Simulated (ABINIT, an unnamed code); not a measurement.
Planning a run of ABINIT 10.8.3.22 (patched build) on CsI (Pm-3m). The input:

```
acell 3*1.0 Angstrom
rprim 
  4.566700000000 0.000000000000 0.000000000000
  0.000000000000 4.566700000000 0.000000000000
  0.000000000000 0.000000000000 4.566700000000
ntypat 2
znucl 55 53
natom 2
typat 1 2
xred 
  0.000000000000 0.000000000000 0.000000000000
  0.500000000000 0.500000000000 0.500000000000
pp_dirpath "pseudos"
pseudos "Cs.upf, I.upf"
ecut 31
ngkpt 2 2 2
nshiftk 1
shiftk 0 0 0
kptopt 1
chksymbreak 0
iscf -2
irdden 1
istwfk *1
nband 178
nbdbuf 16
tolwfr 1e-09
nstep 60
prtvol 0
indata_prefix "in"
outdata_prefix "out"
tmpdata_prefix "tmp"
```

```sh
abinit run.abi > log
```

**Question.** How long will it take on 1 MPI rank of Arm Neoverse V1, shared host, and how much memory?

It took 2.3 min; on shared hardware allow 68 s to 4.5 min. Peak host memory was 0.14 GiB.

[Paths, hosts, dates, memory and timing lines, banners, echoed tables and standing remarks are left out of the program output.]

[Logs are printed without paths, hosts, clocks, repeated set-up lines and the standing remarks that a program may print on its own settings, such as how far it seeks lower states.]

[Runs of the session that timed out or met a known fault of the program may be left out.]

[Hosts, paths, dates, database ids (printed as entryN), source tags and the programs' standing remarks are cut or masked in the printed files.]

[G0W0 gaps are taken among the corrected bands and points alone; a level outside them can change the order at an edge.]

[Where the unnamed code stands beside ABINIT at settings called matched, ABINIT's density can come from a denser mesh and the files from another edition; pairs whose starting gaps differed by over 0.03 eV were left out, so agreement reads better than it is.]
